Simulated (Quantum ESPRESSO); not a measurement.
**TePb (Fm-3m): potentials for phonons**

Wanted: the same phonon run on TePb (Fm-3m) at several levels.

Program: Quantum ESPRESSO 7.5. Level of theory: DFT LDA, scalar-relativistic, plane waves, GBRV ultrasoft pseudopotentials. Results are calculated unless marked as measured.

The experiments to compare with:

For PbTe, rocksalt (melt-grown single-crystal fragment, about 42 um across, 125 K), “Correlated local dipoles in PbTe” (2017, arxiv:1709.02863) gives, by single-crystal x-ray diffraction: lattice constant a (cubic lattice constant a at 125 K) 6.4397 ± 0.0001 Å.

“Lattice Properties of PbX (X = S, Se, Te): Experimental Studies and ab initio Calculations Including Spin-Orbit Effects” (2008, arxiv:0808.3152) quotes from earlier work for PbTe, rock salt (bulk crystal, 5 K): infrared mode (TO at Gamma) 18 cm⁻¹ [soft, strongly anharmonic mode near a ferroelectric instability].

This is a report of a sequence of runs, with most program output left out.

## Step 1: The starting structure

Symmetry: Fm-3m, No. 225, cubic system. Conventional cell: a = 6.462 Å, b = 6.462 Å, c = 6.462 Å, α = 90.00°, β = 90.00°, γ = 90.00°. Nearest to Te lie 6 Pb at 3.23 Å. Pb has 6 Te at 3.23 Å nearest. Farther neighbours and most contacts between anions are not listed.

## Step 2: A probe with smearing

A cheap run with smearing and empty bands tells whether the crystal has a gap, which decides between fixed occupations and smearing later on.

probe.in reads:

```
&control
   calculation = 'scf'
   prefix = 'x'
   outdir = './tmp'
   pseudo_dir = './pseudo'
   tprnfor = .true.
   tstress = .true.
   verbosity = 'high'
/
&system
   ibrav = 0
   nat = 2
   ntyp = 2
   ecutwfc = 40.0
   ecutrho = 240.0
   occupations = 'smearing'
   smearing = 'gaussian'
   degauss = 0.01
/
&electrons
   conv_thr = 1.0d-07
   mixing_beta = 0.7
   electron_maxstep = 100
/
ATOMIC_SPECIES
 Te    127.6000  Te.upf
 Pb    207.2000  Pb.upf
CELL_PARAMETERS angstrom
     0.000000000    3.231000000    3.231000000
     3.231000000    0.000000000    3.231000000
     3.231000000    3.231000000    0.000000000
ATOMIC_POSITIONS crystal
 Te     0.500000000   0.500000000   0.500000000
 Pb     0.000000000   0.000000000   0.000000000
K_POINTS automatic
 6 6 6 0 0 0
```

Run with:

```bash
$ OMP_NUM_THREADS=1 mpirun -n 4 pw.x -nk 4 -in probe.in > probe.out
```

Elapsed: 3.6 s, on 4 MPI ranks of Arm Neoverse V1, shared host; 14 s of CPU time.

Numbers from this step:

```yaml
volume_per_atom: 33.73 Å³
pressure: -1.835 GPa
gap_on_the_k_mesh: 0.6234 eV
```

A gap of 0.62 eV opens on this mesh, so the crystal is taken as an insulator; the start stands at -1.8 GPa.

## Step 3: Relaxing the cell and atoms

The relaxation runs at a cutoff a fifth above that of the response, since stress converges more slowly with the basis than frequencies do. Forces and stress are brought to rest with tight thresholds.

relax.in reads:

```
&control
   calculation = 'vc-relax'
   prefix = 'x'
   outdir = './tmp'
   pseudo_dir = './pseudo'
   tprnfor = .true.
   tstress = .true.
   forc_conv_thr = 2.0d-05
   etot_conv_thr = 1.0d-07
   nstep = 40
/
&system
   ibrav = 0
   nat = 2
   ntyp = 2
   ecutwfc = 48
   ecutrho = 288.0
   occupations = 'fixed'
   nbnd = 12
/
&electrons
   conv_thr = 1.0d-11
   mixing_beta = 0.7
   electron_maxstep = 100
/
&ions
/
&cell
   press_conv_thr = 0.2
/
ATOMIC_SPECIES
 Te    127.6000  Te.upf
 Pb    207.2000  Pb.upf
CELL_PARAMETERS angstrom
     0.000000000    3.231000000    3.231000000
     3.231000000    0.000000000    3.231000000
     3.231000000    3.231000000    0.000000000
ATOMIC_POSITIONS crystal
 Te     0.500000000   0.500000000   0.500000000
 Pb     0.000000000   0.000000000   0.000000000
K_POINTS automatic
 6 6 6 0 0 0
```

Run with:

```bash
$ OMP_NUM_THREADS=1 mpirun -n 4 pw.x -nk 4 -in relax.in > relax.out
```

Run time: 38 s. Hardware: 4 MPI ranks; 2.5 min of CPU time.

Relaxation path:

| step | energy less that of the first step (eV) | largest force (eV/Å) | pressure (GPa) | volume (Å³) |
| --- | --- | --- | --- | --- |
| 1 | 0.0000 | 0.0000 | -1.87 | 67.46 |
| 2 | -0.0066 | 0.0000 | -1.47 | 66.82 |
| 3 | -0.0134 | 0.0000 | -0.83 | 65.87 |
| 4 | -0.0162 | 0.0000 | 0.05 | 64.67 |
| 5 | -0.0163 | 0.0000 | 0.00 | 64.74 |
| 6 | -0.0163 | 0.0000 | 0.00 | 64.74 |
| 7 | -0.0157 | 0.0000 | -0.01 | 64.74 |

```
conventional cell, symmetrised  before  after  change
                         a (Å)   6.462  6.374  -1.4 %
                         b (Å)   6.462  6.374  -1.4 %
                         c (Å)   6.462  6.374  -1.4 %
              volume (Å³/atom)   33.73  32.37  -4.0 %
```

Final coordinates:

```
Te Pb
1.0
     0.00000    3.18694    3.18694
     3.18694    0.00000    3.18694
     3.18694    3.18694    0.00000
Te Pb
1 1
Cartesian
  3.1869 3.1869 3.1869
  0.0000 0.0000 0.0000
```

The last row of the table of steps is pw.x's closing run on a basis chosen anew for the final cell, so its energy can jump.

This step gave:

| Item | Value |
| --- | --- |
| volume per atom | 32.37 Å³ |
| pressure | -0.009 GPa |
| gap on the k-mesh | 0.5301 eV |

The volume changes by -4.0 % from the cell with which this run began.

## Step 4: Self-consistent run for the response

The response is built on this ground state, so it is converged far tighter than an energy would need. With a gap, occupations are fixed, which also allows the response to an electric field.

scf.in reads:

```
&control
   calculation = 'scf'
   prefix = 'x'
   outdir = './tmp'
   pseudo_dir = './pseudo'
   tprnfor = .true.
   tstress = .true.
/
&system
   ibrav = 0
   nat = 2
   ntyp = 2
   ecutwfc = 40.0
   ecutrho = 240.0
   occupations = 'fixed'
   nbnd = 12
/
&electrons
   conv_thr = 1.0d-12
   mixing_beta = 0.7
   electron_maxstep = 100
/
ATOMIC_SPECIES
 Te    127.6000  Te.upf
 Pb    207.2000  Pb.upf
CELL_PARAMETERS angstrom
     0.000000000    3.186938433    3.186938433
     3.186938433    0.000000000    3.186938433
     3.186938433    3.186938433    0.000000000
ATOMIC_POSITIONS crystal
 Te     0.500000000   0.500000000   0.500000000
 Pb     0.000000000   0.000000000   0.000000000
K_POINTS automatic
 6 6 6 0 0 0
```

Run with:

```bash
$ OMP_NUM_THREADS=1 mpirun -n 4 pw.x -nk 4 -in scf.in > scf.out
```

Elapsed: 6.8 s, on 4 MPI ranks; 27 s of CPU time.

Numbers from this step:

```
pressure : 0.02 GPa
```

The cell stands at 0.02 GPa, close enough for phonons.

## Step 5: Linear response at Γ

At q = 0 one unit cell holds all displacements; symmetry groups them into irreducible representations that are solved one by one. The response to a field gives ε∞ and the Born charges, which polar modes need.

ph.in reads:

```
phonons
&inputph
   prefix = 'x'
   outdir = './tmp'
   fildyn = 'g.dyn'
   tr2_ph = 1.0d-18
   epsil = .true.
/
0.000000000000 0.000000000000 0.000000000000
```

Run with:

```bash
$ OMP_NUM_THREADS=1 mpirun -n 4 ph.x -nk 4 -in ph.in > ph.out
```

Wall time 75 s (4 MPI ranks).

Numbers from this step:

```
miss of the charge sum rule                                       : 0.06876 e
largest acoustic frequency at the zone centre before the sum rule : -4.73 cm⁻¹
highest optical zone-centre mode (no LO-TO term)                  : 32.95 cm⁻¹
lowest optical zone-centre mode                                   : 32.95 cm⁻¹
mean high-frequency dielectric constant                           : 39.41
largest Born charge in size (third of the trace)                  : 5.730 e
```

Born charge (rows field, columns displacement), before the sum rule (e), principal values of the symmetric part by kind of site:

```
atom  atoms with these values    low  middle   high   mean
 Te1                        1  -5.73   -5.73  -5.73  -5.73
 Pb2                        1   5.66    5.66   5.66   5.66
```

In full for Te1:

```
-5.73  0.00  0.00
 0.00 -5.73  0.00
 0.00  0.00 -5.73
```

High-frequency dielectric tensor:

```
39.41  0.00  0.00
 0.00 39.41  0.00
 0.00  0.00 39.41
```

The acoustic modes at Γ come out as far as 4.7 cm⁻¹ from zero, where they should vanish, a small numerical error; the Born charges miss their sum rule by 0.069 e, too much: mesh or cutoff is short for the field response.

## Step 6: Modes with the sum rule

A rigid shift of the crystal must cost nothing, but grids and finite bases break this; the acoustic sum rule is imposed before the matrix is diagonalised again. With Born charges the intensities follow, and the static dielectric tensor.

dynmat.in reads:

```
&input
   fildyn = 'g.dyn'
   asr = 'simple'
   fileig = 'dynmat.eig'
   lperm = .true.
/
```

Run with:

```bash
$ dynmat.x -in dynmat.in > dynmat.out
```

It took 0.45 s on 1 thread.

This step gave:

* highest optical zone-centre mode (no LO-TO term): 33.27 cm⁻¹
* lowest optical zone-centre mode: 33.27 cm⁻¹
* mean static dielectric constant: 321.4

Unit eigenvectors of the mass-weighted matrix after the sum rule; no LO-TO term. The modes at Γ (shares of kinetic energy by element, %):

```
mode  frequency (cm⁻¹)  symmetry  Te %  Pb %
   1               0.0  acoustic    38    62
   2               0.0  acoustic    38    62
   3               0.0  acoustic    38    62
   4              33.3       T1u    62    38
   5              33.3       T1u    62    38
   6              33.3       T1u    62    38
```

Displacements in mode 6 (33.3 cm⁻¹), the largest set to 1:
```
Te1  0.00  0.00  1.00
Pb2  0.00  0.00 -0.62
```

Degenerate modes summed, no LO-TO term. Lines of the infrared spectrum (strongest = 100):

```
position (cm⁻¹)  lines merged  label  IR intensity, relative
             33             3    T1u                     100
```

Static dielectric tensor (ions relaxed, fixed cell):

```
321.4   0.0   0.0
  0.0 321.4   0.0
  0.0   0.0 321.4
```

The rule also moves an optical mode by 0.3 cm⁻¹.

## Step 7: The LO-TO splitting (1 0 0)

A longitudinal polar mode sets up a macroscopic field that stiffens it; the term hangs on the direction from which q goes to zero.

dynmat.in reads:

```
&input
   fildyn = 'g.dyn'
   asr = 'simple'
   fileig = 'dynmat.eig'
   q(1) = 1.0
   q(2) = 0.0
   q(3) = 0.0
/
```

Run with:

```bash
$ dynmat.x -in dynmat.in > dynmat.out
```

Wall time 0.45 s (1 thread).

Read from the output:

```yaml
highest_mode_moved_by_the_lo_to_term: 95.03 cm⁻¹
```

Zone-centre frequencies as printed; negative means imaginary. Modes:

| mode | frequency (cm⁻¹) |
| --- | --- |
| 1 | 0 |
| 2 | 0 |
| 3 | 0 |
| 4 | 33.27 |
| 5 | 33.27 |
| 6 | 95.03 |

The field moves one mode, from 33 to 95 cm⁻¹; the others stay.

## Step 8: Relaxation, LDA, JTH PAW

Each level has its own equilibrium cell, and frequencies belong to that cell.

The potential files change with the level, under the same file names as before.

This step: DFT LDA, scalar-relativistic, plane waves, JTH PAW pseudopotentials (Quantum ESPRESSO 7.5).

Edit relax.in of step 3 so:

```diff
@@ -16,3 +16,3 @@
    ecutwfc = 48
-   ecutrho = 288.0
+   ecutrho = 240.0
    occupations = 'fixed'
@@ -34,5 +34,5 @@
 CELL_PARAMETERS angstrom
-     0.000000000    3.231000000    3.231000000
-     3.231000000    0.000000000    3.231000000
-     3.231000000    3.231000000    0.000000000
+     0.000000000    3.186938433    3.186938433
+     3.186938433    0.000000000    3.186938433
+     3.186938433    3.186938433    0.000000000
 ATOMIC_POSITIONS crystal
@@ -41,2 +41,2 @@
 K_POINTS automatic
- 6 6 6 0 0 0
+ 8 8 8 0 0 0
```

Run with:

```bash
$ OMP_NUM_THREADS=1 mpirun -n 4 pw.x -nk 4 -in relax.in > relax.out
```

Elapsed: 34 s, on 4 MPI ranks.

Little changed from the start: no atom moved by 0.005 Å and no cell edge by 0.1 %.

This step gave:

| Quantity | Value |
| --- | --- |
| volume per atom | 32.38 Å³ |
| pressure | 0.01200 GPa |
| gap on the k-mesh | 0.5388 eV |

## Step 9: Self-consistent run for the response, LDA, JTH PAW

Edit scf.in of step 4 so:

```diff
@@ -13,3 +13,3 @@
    ecutwfc = 40.0
-   ecutrho = 240.0
+   ecutrho = 200.0
    occupations = 'fixed'
@@ -26,5 +26,5 @@
 CELL_PARAMETERS angstrom
-     0.000000000    3.186938433    3.186938433
-     3.186938433    0.000000000    3.186938433
-     3.186938433    3.186938433    0.000000000
+     0.000000000    3.187203891    3.187203891
+     3.187203891    0.000000000    3.187203891
+     3.187203891    3.187203891    0.000000000
 ATOMIC_POSITIONS crystal
```

Run with:

```bash
$ OMP_NUM_THREADS=1 mpirun -n 4 pw.x -nk 4 -in scf.in > scf.out
```

Elapsed: 6 s, on 4 MPI ranks.

This step gave:

* pressure: -0.09900 GPa
* gap on the k-mesh: 0.5386 eV

## Step 10: Zone-centre response, LDA, JTH PAW

It starts from a fresh copy of the ground state of step 9.

ph.in is that of step 5.

Run with:

```bash
$ OMP_NUM_THREADS=1 mpirun -n 4 ph.x -nk 4 -in ph.in > ph.out
```

Wall time 70 s (4 MPI ranks).

Read from the output:

```
miss of the charge sum rule                                       : 0.08606 e
largest acoustic frequency at the zone centre before the sum rule : -0.65 cm⁻¹
highest optical zone-centre mode (no LO-TO term)                  : 33.17 cm⁻¹
lowest optical zone-centre mode                                   : 33.17 cm⁻¹
mean high-frequency dielectric constant                           : 38.58
largest Born charge in size (third of the trace)                  : 5.729 e
```

Born charge (rows field, columns displacement), before the sum rule (e), principal values of the symmetric part by kind of site:

| atom | atoms with these values | low | middle | high | mean |
| --- | --- | --- | --- | --- | --- |
| Te1 | 1 | -5.73 | -5.73 | -5.73 | -5.73 |
| Pb2 | 1 | 5.64 | 5.64 | 5.64 | 5.64 |

In full for Pb2:

```
5.64 0.00 0.00
0.00 5.64 0.00
0.00 0.00 5.64
```

The acoustic modes at Γ come out as far as 0.7 cm⁻¹ from zero, where they should vanish, a small numerical error; the Born charges miss their sum rule by 0.086 e, too much: mesh or cutoff is short for the field response.

## Step 11: Zone-centre analysis, LDA, JTH PAW

dynmat.in reads:

```
&input
   fildyn = 'g.dyn'
   asr = 'simple'
   fileig = 'dynmat.eig'
   lperm = .true.
/
```

Run with:

```bash
$ dynmat.x -in dynmat.in > dynmat.out
```

Wall time 0.45 s (1 thread).

Numbers from this step:

| Quantity | Value |
| --- | --- |
| mean static dielectric constant | 321.3 |

Unit eigenvectors of the mass-weighted matrix after the sum rule; no LO-TO term. Modes at Γ, with each element's share of the kinetic energy:

| mode | frequency (cm⁻¹) | symmetry | Te % | Pb % |
| --- | --- | --- | --- | --- |
| 1 | 0.0 | acoustic | 38 | 62 |
| 2 | 0.0 | acoustic | 38 | 62 |
| 3 | 0.0 | acoustic | 38 | 62 |
| 4 | 33.2 | T1u | 62 | 38 |
| 5 | 33.2 | T1u | 62 | 38 |
| 6 | 33.2 | T1u | 62 | 38 |

With LDA and JTH PAW the highest optical mode lies at 33 cm⁻¹, -0.3 % from the first level, in a cell of the same volume.

## Step 12: The LO-TO splitting (0 0 1)

dynmat.in reads:

```
&input
   fildyn = 'g.dyn'
   asr = 'simple'
   fileig = 'dynmat.eig'
   q(1) = 0.0
   q(2) = 0.0
   q(3) = 1.0
/
```

Run with:

```bash
$ dynmat.x -in dynmat.in > dynmat.out
```

It took 0.45 s on 1 thread.

Numbers from this step:

| Quantity | Value |
| --- | --- |
| highest mode moved by the LO-TO term | 95.72 cm⁻¹ |

Zone-centre frequencies as printed; negative means imaginary. Modes:

| mode | frequency (cm⁻¹) |
| --- | --- |
| 1 | 0 |
| 2 | 0 |
| 3 | 0 |
| 4 | 33.17 |
| 5 | 33.17 |
| 6 | 95.72 |

The field moves one mode, from 33 to 96 cm⁻¹; the others stay.

## Step 13: The ladder

Simple sum rule. Levels:

```
functional      potentials  ecutwfc (Ry)  k mesh  volume (Å³/atom)  pressure (GPa)  gap (eV)  optical mode 1 (cm⁻¹)  optical mode 2 (cm⁻¹)  optical mode 3 (cm⁻¹)  mean ε∞  CPU time (s)
       LDA  GBRV ultrasoft            40   6x6x6             32.37            0.02      0.53                  33.27                  33.27                  33.27    39.41         326.5
       LDA         JTH PAW            40   6x6x6             32.38            -0.1     0.539                  33.17                  33.17                  33.17    38.58         303.5
```

## Step 14: What came out

| Quantity | Value |
| --- | --- |
| space group after relaxation | Fm-3m |
| volume per atom | 32.4 Å³ |
| gap on the k-mesh | 0.530 eV |
| highest optical zone-centre mode (no LO-TO term) | 33.3 cm⁻¹ |
| highest mode moved by the LO-TO term (probably not converged in the k mesh) | 95.0 cm⁻¹ |
| mean high-frequency dielectric constant (probably not converged in the k mesh) | 39.4 |
| largest Born charge in size (third of the trace) (probably not converged in the k mesh) | 5.73 e |
| mean static dielectric constant (probably not converged in the k mesh) | 321.4 |
| imaginary optical modes at the zone centre, first level (no q mesh in this session) | none |
| highest listed optical mode, LDA with GBRV ultrasoft | 33.27 cm⁻¹ |
| highest listed optical mode, LDA with JTH PAW | 33.17 cm⁻¹ |

What this shows: Counted from their means, the levels span 0.0 % in volume and 0.3 % in the highest listed mode, with one functional throughout. Left out of this account: PBE with GBRV ultrasoft, since it is gradient-corrected and no frozen-mode check or second program bears its response out. What is said of the levels holds for those shown. At the LDA level the optical modes of TePb (Fm-3m) at the zone centre (no LO-TO term) lie at 33 cm⁻¹. Along the directions run, the highest mode that the macroscopic field moves lies at 95 cm⁻¹. Lattice motion raises the mean dielectric constant from 39.41 to 321.4. The Born charges miss their sum rule by 0.069 e, a sign that the k mesh or the cutoff is short for the field response. ε∞, the Born charges and what follows from them are probably not converged in the k mesh. The Lyddane-Sachs-Teller relation holds: (ωLO/ωTO)² is 8.16 and ε₀/ε∞ is 8.16. These are harmonic frequencies at zero temperature: anharmonic shifts and linewidths and thermal expansion are left out. Spin-orbit coupling is left out, which can matter for the heavy elements here. The LDA runs differ in the fit of the correlation energy, Perdew-Zunger in some and Perdew-Wang in others.

Calculation against experiment:

| quantity | measured | LDA GBRV ultrasoft, Quantum ESPRESSO | LDA JTH, Quantum ESPRESSO |
| --- | --- | --- | --- |
| lattice constant a (Å) | 6.4397 | 6.374 (-1.0 %) | 6.374 (-1.0 %) |
| infrared mode, TO at Gamma (cm⁻¹) | 18 | 33 (+85.0 %) | 33 (+84.4 %) |

Measured values from arxiv:1709.02863 (2017) and arxiv:0808.3152 (2008).

Verdict: The lattice constant a is off by -1.0 % at LDA GBRV ultrasoft, Quantum ESPRESSO: fair agreement. The infrared mode is off by +85.0 % at LDA GBRV ultrasoft, Quantum ESPRESSO: a clear miss. The grades are ours: good and fair within 0.7 and 1.5 % for the lattice constant a and 3 and 7 % for the infrared mode. Zero-point motion and thermal expansion (measured at up to 125 K) are not in the computed lattice constants and infrared mode. Limits of convergence are named above.

[Host names and launcher messages were left out of these logs when they were recorded.]

[Logs are printed without paths, hosts, clocks, repeated set-up lines and the standing remarks that a program may print on its own settings, such as how far it seeks lower states.]

[Hosts, paths, dates, database ids (printed as entryN), source tags and the programs' standing remarks are cut or masked in the printed files.]
